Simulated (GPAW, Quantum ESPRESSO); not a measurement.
# O K ELNES/XANES of SrMoO3 (Pm-3m) from DFT, part 2 of 2

Do two independent programs agree on the O K edge of SrMoO3 (Pm-3m)? The same cell and functional are run with XSpectra and with GPAW.

Quantum ESPRESSO 7.5 and GPAW 26.7.0; core-hole supercells, plane-wave PAW LDA.

So far. Step 10 (Ground state of the crystal (GPAW)): The mesh shows no gap, so the system is treated as a metal and the core electron is put at the Fermi level (neutral cell). Step 11 (Spectrum without a core hole, O atom 3 (GPAW)): Main maxima below 24 eV (height): 0.6 eV (2.05), 5.5 eV (2.49), 11.4 eV (1.49) and 17.6 eV (0.89). 

**12. Reference energy of the supercell (GPAW)**

Total energies of two programs can't be mixed, so the cell and mesh of GPAW's hole run get a reference energy of their own.

The input, scf.py:

```python
import numpy as np
from ase import Atoms
from ase.parallel import parprint, paropen
from gpaw import GPAW, PW, FermiDirac, Mixer, MixerDif, setup_paths
from gpaw.test import gen
setup_paths.insert(0, '.')
gen('O', name='nch1s', xcname='LDA', corehole=(1, 0, 0), write_xml=True)
from gpaw.mpi import world
world.barrier()

atoms = Atoms('Mo2Sr2O6',
    cell=[[4.080579, 0, 4.080579],
     [0, 4.080579, 4.080579],
     [0, -4.080579, 4.080579]],
    scaled_positions=[[0, 0, 0],
     [0, 0.5, 0.5],
     [0.5, 0.25, 0.75],
     [0.5, 0.75, 0.25],
     [0, 0.25, 0.25],
     [0, 0.75, 0.75],
     [0, 0.25, 0.75],
     [0, 0.75, 0.25],
     [0.5, 0.75, 0.75],
     [0.5, 0.25, 0.25]],
    pbc=True)
atoms.calc = calc = GPAW(legacy_gpaw=True, mode=PW(500), xc='LDA', setups={4: 'nch1s'},
    kpts={'size': (6, 6, 6), 'gamma': True}, occupations=FermiDirac(0.1),
    charge=0, mixer=Mixer(0.1, 5, 50), maxiter=150,
    convergence={'density': 0.0001}, txt='scf.txt')
energy = atoms.get_potential_energy() + calc.get_reference_energy()
ef = calc.get_fermi_level()
out = dict(energy=energy, fermi=ef, forces=atoms.get_forces().tolist())
parprint(f'all-electron energy {energy:.4f} eV, Fermi level {ef:.4f} eV')
ev = np.array([[calc.get_eigenvalues(k, s) for k in range(len(calc.get_ibz_k_points()))] for s in range(calc.get_number_of_spins())])
out['homo'], out['lumo'], out['counts'] = ev[ev < ef].max(), ev[ev > ef].min(), sorted(set((ev < ef).sum((0, 2)).tolist()))
out['filled'] = (ev[:, 0] < ef).sum(1).tolist()
import json
with paropen('out.json', 'w') as f:
    json.dump(out, f)
```

Launch:

```console
OMP_NUM_THREADS=1 mpirun -n 4 gpaw python scf.py
```

Reference energy: -405087.403 eV with the cores included.

**13. Spectrum with XCH, O atom 3 (GPAW)**

The holes are 5.8 Å apart. The excited electron is kept in the cell, where it fills the lowest empty states and screens the hole. After the field has converged, empty bands are computed with the density fixed and the dipole matrix elements are summed.

The input, xas.py:

```python
import numpy as np
from ase import Atoms
from ase.parallel import parprint, paropen
from gpaw import GPAW, PW, FermiDirac, Mixer, MixerDif, setup_paths
from gpaw.test import gen
setup_paths.insert(0, '.')
gen('O', name='fch1s', xcname='LDA', corehole=(1, 0, 1), write_xml=True)
from gpaw.mpi import world
world.barrier()

atoms = Atoms('Mo2Sr2O6',
    cell=[[4.080579, 0, 4.080579],
     [0, 4.080579, 4.080579],
     [0, -4.080579, 4.080579]],
    scaled_positions=[[0, 0, 0],
     [0, 0.5, 0.5],
     [0.5, 0.25, 0.75],
     [0.5, 0.75, 0.25],
     [0, 0.25, 0.25],
     [0, 0.75, 0.75],
     [0, 0.25, 0.75],
     [0, 0.75, 0.25],
     [0.5, 0.75, 0.75],
     [0.5, 0.25, 0.25]],
    pbc=True)
atoms.calc = calc = GPAW(legacy_gpaw=True, mode=PW(500), xc='LDA', setups={4: 'fch1s'},
    kpts={'size': (6, 6, 6), 'gamma': True}, occupations=FermiDirac(0.1),
    charge=-1, mixer=Mixer(0.1, 5, 50), maxiter=150,
    convergence={'density': 0.0001}, txt='scf.txt')
energy = atoms.get_potential_energy() + calc.get_reference_energy()
ef = calc.get_fermi_level()
out = dict(energy=energy, fermi=ef, forces=atoms.get_forces().tolist())
parprint(f'all-electron energy {energy:.4f} eV, Fermi level {ef:.4f} eV')
ev = np.array([[calc.get_eigenvalues(k, s) for k in range(len(calc.get_ibz_k_points()))] for s in range(calc.get_number_of_spins())])
out['homo'], out['lumo'], out['counts'] = ev[ev < ef].max(), ev[ev > ef].min(), sorted(set((ev < ef).sum((0, 2)).tolist()))
out['filled'] = (ev[:, 0] < ef).sum(1).tolist()

from ase.units import Ha
from gpaw.xas import dipole_matrix_elements
nb = int(calc.get_number_of_electrons() / 2) + 94
top, nb = nb, nb + 8 + nb // 12
nscf = calc.fixed_density(kpts={'size': (8, 8, 8), 'gamma': True}, nbands=nb,
    convergence={'bands': top, 'eigenstates': 1e-5}, maxiter=60, txt='nscf.txt')
cell = atoms.cell.array
ops = [cell.T @ U.T @ np.linalg.inv(cell.T) for U in nscf.wfs.kd.symmetry.op_scc]
E = np.arange(-6, 34, 0.1)
fwhm = np.interp(E, [4, 25], [0.9, 3.5])
Y, X, zero, highest = 0, 0, 1e9, 1e9
for spin in range(nscf.get_number_of_spins()):
    wfs = nscf.wfs
    A = dipole_matrix_elements(wfs.setups[4])
    eps = np.zeros((wfs.kd.nibzkpts, nb))
    d = np.zeros((3, A.shape[1], wfs.kd.nibzkpts, nb), complex)
    for kpt in wfs.kpt_u:
        if kpt.s == spin and 4 in kpt.P_ani:
            eps[kpt.k] = kpt.eps_n * Ha
            d[:, :, kpt.k] = (kpt.weight * wfs.nspins / 2) ** 0.5 * np.inner(A, kpt.P_ani[4])
    world.sum(eps)
    world.sum(d)
    T = np.einsum('amkn,bmkn->abkn', d, d.conj()).real
    T = sum(np.einsum('ai,ijkn,bj->abkn', R, T, R) for R in ops) / len(ops)
    empty = eps > ef
    zero, highest = min(zero, eps[empty].min()), min(highest, eps[:, top - 1].min())
    lines = [(eps, T, empty)] if spin == 0 else lines + [(eps, T, empty)]
for eps, T, empty in lines:
    f = np.einsum('aakn->akn', T).reshape(3, -1)
    x = eps.ravel() - zero
    w = np.interp(x, E, fwhm) / 2.35482
    g = np.exp(-0.5 * ((E[:, None] - x) / w) ** 2) / (w * (2 * np.pi) ** 0.5)
    Y = Y + (f * empty.ravel()) @ g.T
    X = X + (f * ~empty.ravel()) @ g.T
out.update(E=E.round(2).tolist(), xas=Y.tolist(), xes=X.tolist(), zero=zero, valid=highest - zero, nk=len(eps), nb=nb)
for i in range(0, len(E), 10):
    parprint(f'{E[i]:7.2f}', *(f'{v:10.3e}' for v in Y[:, i]))
import json
with paropen('out.json', 'w') as f:
    json.dump(out, f)
```

Launch:

```console
OMP_NUM_THREADS=1 mpirun -n 4 gpaw python xas.py
```

The O K spectrum, O atom 3, excited-electron core hole (neutral cell) (energy from the lowest empty level; intensity scaled to a mean of 1 over the first 20 eV):

| E (eV) | intensity |
| --- | --- |
| -2.00 | 0.00 |
| -1.25 | 0.00 |
| -0.50 | 0.14 |
| 0.25 | 0.89 |
| 1.00 | 0.62 |
| 1.75 | 0.52 |
| 2.50 | 1.23 |
| 3.25 | 2.32 |
| 4.00 | 2.41 |
| 4.75 | 2.00 |
| 5.50 | 1.16 |
| 6.25 | 0.55 |
| 7.00 | 0.50 |
| 7.75 | 0.80 |
| 8.50 | 1.01 |
| 9.25 | 1.19 |
| 10.00 | 1.41 |
| 10.75 | 1.38 |
| 11.50 | 1.04 |
| 12.25 | 0.69 |
| 13.00 | 0.46 |
| 13.75 | 0.40 |
| 14.50 | 0.52 |
| 15.25 | 0.74 |
| 16.00 | 0.94 |
| 16.75 | 1.02 |
| 17.50 | 0.98 |
| 18.25 | 0.84 |
| 19.00 | 0.69 |
| 19.75 | 0.55 |
| 20.50 | 0.47 |
| 21.25 | 0.42 |
| 22.00 | 0.42 |
| 22.75 | 0.45 |
| 23.50 | 0.52 |
| 24.25 | 0.61 |
| 25.00 | 0.71 |
| 25.75 | 0.82 |
| 26.50 | 0.93 |
| 27.25 | 1.03 |
| 28.00 | 1.13 |
| 28.75 | 1.20 |
| 29.50 | 1.26 |
| 30.25 | 1.27 |
| 31.00 | 1.22 |
| 31.75 | 1.12 |

Main maxima below 24 eV (height): 0.4 eV (0.94), 3.6 eV (2.55), 10.3 eV (1.44) and 16.8 eV (1.03). 

The total-energy difference is 534.73 eV. With the free-atom term of -8.83 eV for this edge, the photon energy is 525.90 eV.

**14. The two programs side by side**

The line shapes differ (Lorentzian half width 0.4 eV up to 4 eV, rising linearly to 1.75 eV at 25 eV (not a setting of the program: the run's 0.4 eV curve was folded afterwards with a further Lorentzian above 4 eV), against Gaussian full width 0.9 eV up to 4 eV, rising linearly to 3.5 eV at 25 eV), so both get a further Gaussian of 1.5 eV full width before they are compared; the Lorentzian tails remain.

| E (eV) | XSpectra | GPAW |
| --- | --- | --- |
| -2.00 | 0.11 | 0.00 |
| -1.25 | 0.21 | 0.06 |
| -0.50 | 0.45 | 0.30 |
| 0.25 | 0.71 | 0.60 |
| 1.00 | 0.79 | 0.66 |
| 1.75 | 0.94 | 0.77 |
| 2.50 | 1.40 | 1.34 |
| 3.25 | 1.92 | 2.02 |
| 4.00 | 2.06 | 2.23 |
| 4.75 | 1.77 | 1.86 |
| 5.50 | 1.28 | 1.23 |
| 6.25 | 0.91 | 0.73 |
| 7.00 | 0.81 | 0.62 |
| 7.75 | 0.89 | 0.78 |
| 8.50 | 1.01 | 1.00 |
| 9.25 | 1.12 | 1.19 |
| 10.00 | 1.18 | 1.33 |
| 10.75 | 1.13 | 1.28 |
| 11.50 | 0.97 | 1.03 |
| 12.25 | 0.78 | 0.73 |
| 13.00 | 0.64 | 0.52 |
| 13.75 | 0.59 | 0.46 |
| 14.50 | 0.63 | 0.55 |
| 15.25 | 0.72 | 0.73 |
| 16.00 | 0.81 | 0.90 |
| 16.75 | 0.84 | 0.98 |
| 17.50 | 0.81 | 0.95 |
| 18.25 | 0.74 | 0.83 |
| 19.00 | 0.66 | 0.69 |
| 19.75 | 0.58 | 0.57 |
| 20.50 | 0.53 | 0.48 |
| 21.25 | 0.50 | 0.44 |
| 22.00 | 0.49 | 0.43 |
| 22.75 | 0.51 | 0.46 |
| 23.50 | 0.55 | 0.53 |
| 24.25 | 0.59 | 0.61 |
| 25.00 | 0.65 | 0.71 |
| 25.75 | 0.70 | 0.82 |
| 26.50 | 0.76 | 0.92 |
| 27.25 | 0.81 | 1.03 |
| 28.00 | 0.86 | 1.12 |
| 28.75 | 0.89 | 1.19 |
| 29.50 | 0.91 | 1.24 |
| 30.25 | 0.92 | 1.25 |
| 31.00 | 0.89 | 1.20 |
| 31.75 | 0.83 | 1.13 |

|  | XSpectra | GPAW |
| --- | --- | --- |
| k mesh of the spectrum | 7×7×7 | 8×8×8 |
| cutoff (eV) | 680 | 500 |
| highest intensity below 16 eV after the common broadening, eV (height) | 3.9 (2.07) | 3.9 (2.24) |
| zero, corrected photon energy (eV) | 525.7 | 525.9 |
| core time, hole field and spectrum | 32 min | – |

**15. What the core hole does**

XSpectra's curves. Both curves are counted from their own zero, so only the shift of weight within the empty states shows.

| E (eV) | no hole | XCH |
| --- | --- | --- |
| -2.0 | 0.08 | 0.08 |
| -1.0 | 0.16 | 0.17 |
| 0.0 | 0.80 | 0.72 |
| 1.0 | 1.28 | 0.72 |
| 2.0 | 0.51 | 0.89 |
| 3.0 | 0.79 | 1.87 |
| 4.0 | 1.59 | 2.07 |
| 5.0 | 1.99 | 1.65 |
| 6.0 | 1.89 | 0.86 |
| 7.0 | 0.82 | 0.62 |
| 8.0 | 0.74 | 0.92 |
| 9.0 | 0.66 | 1.07 |
| 10.0 | 0.92 | 1.34 |
| 11.0 | 1.40 | 1.24 |
| 12.0 | 1.44 | 0.82 |
| 13.0 | 0.85 | 0.48 |
| 14.0 | 0.52 | 0.42 |
| 15.0 | 0.44 | 0.66 |
| 16.0 | 0.65 | 0.89 |
| 17.0 | 0.85 | 1.14 |
| 18.0 | 0.93 | 0.86 |
| 19.0 | 0.72 | 0.66 |
| 20.0 | 0.64 | 0.47 |
| 21.0 | 0.42 | 0.42 |
| 22.0 | 0.35 | 0.37 |
| 23.0 | 0.32 | 0.44 |
| 24.0 | 0.35 | 0.59 |
| 25.0 | 0.49 | 0.69 |
| 26.0 | 0.54 | 0.75 |
| 27.0 | 0.53 | 0.93 |
| 28.0 | 0.67 | 0.97 |
| 29.0 | 0.75 | 1.07 |
| 30.0 | 0.84 | 1.13 |
| 31.0 | 1.03 | 1.24 |
| 32.0 | 1.06 | 0.83 |

With each curve scaled to its own mean, the area from −2 to 6 eV with the hole is 8.6 against 8.3, and the centre of weight from −1 to 20 eV moves by -0.1 eV (first and strongest maxima below 20 eV: 0.7 eV (1.58), 5.5 eV (2.28) and 11.4 eV (1.60) without the hole, 0.3 eV (0.95), 3.6 eV (2.21), 10.4 eV (1.52) and 16.8 eV (1.15) with it); the shape changes all the same, by 43 % r.m.s.

**16. Results**

```yaml
absorber_and_edge: O K, atom 3 of the ground-state input (counted from 1)
surroundings: 2 Mo at 2.04 Å (linear, site symmetry 4/mmm)
highest_intensity_below_16_ev_xspectra_narrow_line: 3.6 eV above the zero, height 2.21
photon_energy_of_the_zero_with_the_added_terms: 525.7 eV (raw 534.6 eV; LDA puts this hole about 4 eV below PBE, itself good to a few eV)
```

In words: The two programs agree closely: 11 % r.m.s. remains over the first 14 eV after a relative shift of 0.0 eV, and their photon-energy zeros differ by 0.2 eV. What differs may come from the PAW partial waves, meshes, cutoffs and line shapes. In XSpectra the O K edge of atom 3, with 2 Mo at 2.04 Å (linear, site symmetry 4/mmm), has its highest intensity of the first 16 eV at 3.6 eV above the zero, near 529 eV in photon energy (LDA puts this hole about 4 eV below PBE, itself good to a few eV), 2.2 times the mean level of the first 20 eV (Lorentzian half width 0.4 eV). In XSpectra: With each curve scaled to its own mean, the area from −2 to 6 eV with the hole is 8.6 against 8.3, and the centre of weight from −1 to 20 eV moves by -0.1 eV (first and strongest maxima below 20 eV: 0.7 eV (1.58), 5.5 eV (2.28) and 11.4 eV (1.60) without the hole, 0.3 eV (0.95), 3.6 eV (2.21), 10.4 eV (1.52) and 16.8 eV (1.15) with it); the shape changes all the same, by 43 % r.m.s. In GPAW: With each curve scaled to its own mean, the area from −2 to 6 eV with the hole is 8.5 against 8.6, and the centre of weight from −1 to 20 eV moves by +0.2 eV (first and strongest maxima below 20 eV: 0.6 eV (2.05), 5.5 eV (2.49) and 11.4 eV (1.49) without the hole, 0.4 eV (0.94), 3.6 eV (2.55), 10.3 eV (1.44) and 16.8 eV (1.03) with it); the shape changes all the same, by 51 % r.m.s. 3 further runs of this session are left out of this account as redundant. The unit cell's mesh shows no gap over 0.35 eV. That is right for a metallic compound; for a small-gap or correlated insulator it would be the fault of the functional or of the assumed magnetic order, and the hole would be screened too well. The holes are only 5.8 Å apart, so the shape is probably not converged with cell size; no larger cell was run here. Lifetime broadening is put in by hand, and intensities beyond about 20 eV depend on it and on the partial waves; weight that the partial waves miss at high energy is lost. The structure is a computed Materials Project entry and may be a hypothetical form.

[Logs are printed without paths, hosts, clocks, repeated set-up lines and the standing remarks that a program may print on its own settings, such as how far it seeks lower states.]

[Hosts, paths, dates, database ids (printed as entryN), source tags and the programs' standing remarks are cut or masked in the printed files.]

[Lists of maxima count a maximum above −3 eV only where it reaches 4 % of the highest in the window and stands out from its surroundings by 2 % of it (1.5 % where it reaches 55 %); shoulders and weaker maxima are passed over, and of the rest the first, up to two pre-edge ones and the few strongest are named.]
